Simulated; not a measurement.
In doubt: one-shot GW on d or f shells is unsure, so the values of those runs are not to be relied on.

Related calculations, starting from GaCuSe2 (I-42d).

```yaml
crystal:
  lattice:
    - [-2.80955, 2.80955, 5.51300]
    - [2.80955, -2.80955, 5.51300]
    - [2.80955, 2.80955, -5.51300]
  atoms:
    - { symbol: Ga, position: [0.50000, 0.50000, 0.00000] }
    - { symbol: Ga, position: [0.25000, 0.75000, 0.50000] }
    - { symbol: Cu, position: [0.00000, 0.00000, 0.00000] }
    - { symbol: Cu, position: [0.75000, 0.25000, 0.50000] }
    - { symbol: Se, position: [0.37500, 0.37562, 0.50062] }
    - { symbol: Se, position: [0.62438, 0.12500, 0.99938] }
    - { symbol: Se, position: [0.87500, 0.87438, 0.49938] }
    - { symbol: Se, position: [0.12562, 0.62500, 0.00062] }
```

The cell and positions come from the Crystallography Open Database and are kept as given unless a step says otherwise.

Gaps on one mesh (4×4×4 mesh, 726 empty bands, screening to 150 eV, PAW set soft_1 files) as the start is changed. Program: an electronic-structure code.

```tsv
run	U (eV)	start gap (eV)	G0W0 gap (eV)
PBE	0	0.232	0.694
PBE+U(Ga-d,8)	8	0.240	0.705
PBE+U(Ga-d,10)	10	0.241	0.707
```

**Question.** Fit the last column against U by a straight line and predict the withheld run, PBE+U(Ga-d,2) (U = 2). How good is the prediction?

Least squares: the means are x = 6 and y = 0.702 eV; Σ(x − x̄)(y − ȳ) = 0.0719 and Σ(x − x̄)² = 56, so the slope is 0.001284.

G0W0: 0.694 +0.00128 x eV, with an r.m.s. residual of 0.000 eV. It predicts 0.697 eV; the run gave 0.697 eV, a miss of +0.000 eV, 0 % of the range of the series. The prediction is good.

The slopes are 0.001 (start) and 0.001 (G0W0) eV per unit.

Limits: not at the basis limit; mesh may overstate the screening; d shell near the gap, gap tends to lie low; no spin-orbit coupling; coarse k mesh.

Measured cost of this study's runs, whether or not they are used above (G0W0, GaCuSe2, 8 atoms, k-mesh 4×4×4, cutoff 420 eV, 726 empty bands, screening cutoff 150 eV, contour deformation), all on 1 × NVIDIA H100 80GB HBM3 (shared by up to 6 runs) with 2 threads of AMD EPYC 7R13 (Zen 3), shared host:

| level | runs | wall time |
| --- | --- | --- |
| PBE | 1 | 2.2 min |
| PBE+U | 3 | 68 s to 3 min each |

[Paths, hosts, dates, memory and timing lines, banners, echoed tables and standing remarks are left out of the program output.]

[Logs are printed without paths, hosts, clocks, repeated set-up lines and the standing remarks that a program may print on its own settings, such as how far it seeks lower states.]

[Runs of the session that timed out or met a known fault of the program may be left out.]

[Cells called generated may have been cut or substituted from an entry of the Crystallography Open Database or the Materials Project.]

[Hosts, paths, dates, database ids (printed as entryN), source tags and the programs' standing remarks are cut or masked in the printed files.]
